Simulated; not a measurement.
Entries from a set of simulations; values are calculated unless marked as measured.

### Magnetic state of Gd2CBr from several starts

Symmetry: P6_3/mmc, No. 194, hexagonal system. The conventional cell has a = 3.736 Å, b = 3.736 Å, c = 14.272 Å, α = 90.00°, β = 90.00°, γ = 120.00°. Nearest to Gd lie 3 C at 2.51 Å and 3 Br at 3.14 Å. Nearest to C lie 6 Gd at 2.51 Å. Nearest to Br lie 6 Gd at 3.14 Å. Farther neighbours and most contacts between anions are not listed.

```xyz
8
Lattice="3.7359 0.0000 0.0000 -1.8679 3.2354 0.0000 0.0000 0.0000 14.2722" Properties=species:S:1:pos:R:3 pbc="T T T"
Gd    0.0000    2.1569    1.2855
Gd    1.8679    1.0785    8.4216
Gd    1.8679    1.0785   12.9867
Gd    0.0000    2.1569    5.8506
C     0.0000    0.0000    0.0000
C     0.0000    0.0000    7.1361
Br    0.0000    2.1569   10.7041
Br    1.8679    1.0785    3.5680
```

```yaml
method: PBEsol with U = 6 eV on Gd f; plane-wave spin-polarised DFT, collinear, default PAW files, self-consistent single point (and 2 further levels or steps)
program: unnamed code
settings_of_one_run: cutoff 420 eV, 14×14×4 k-mesh, Fermi-Dirac occupations, smearing width 0.1 eV, search for lower states off, start orbitals atoms, PAW set soft 2
cost: 5 runs, 17 min in all on 4 threads of Arm Neoverse V1, shared host (the runs of this entry)
notes: In doubt: couplings from runs with rigid moments are approximate, which bears on exchange couplings and what follows from them. The run is spin-polarised, with a total moment of 29.12 μB a cell. The program’s warnings: filled band counts differ across k points. Functional: PBEsol with U = 6 eV on Gd f. The cell is a computed entry of a database, at its computed volume; whether it is the phase that this substance takes at low temperature was not checked, so the results belong to this structure alone. The program’s own search for lower states was off in the run that this rests on. The 4f shell is half filled, so it carries no orbital moment to first order.
lowest_state_found: ferromagnetic (initial ferro ++++)
largest_site_moment_in_that_state: 7.01 μB
net_moment_a_cell_in_that_state: 29.1 μB
next_state: antiferromagnetic, 22.0 meV a magnetic atom higher
```

Of the runs that finished, the ferromagnetic state from the start «ferro ++++» lies lowest, with moments up to 7.01 μB, 22 meV a magnetic atom below the next, an antiferromagnetic state. The moments on Gd change by no more than 1 % between the orders, so they keep their size.

[Logs and program files are shortened in this print: banners, set-up blocks, solver, clock and traceback lines can be left out without a mark of their own.]

[Logs are printed without paths, hosts, clocks, repeated set-up lines and the standing remarks that a program may print on its own settings, such as how far it seeks lower states.]

[Hosts, paths, dates, database ids (printed as entryN), source tags and the programs' standing remarks are cut or masked in the printed files.]

[Where a cell is said to come from a database of computed structures, the database is the Materials Project.]
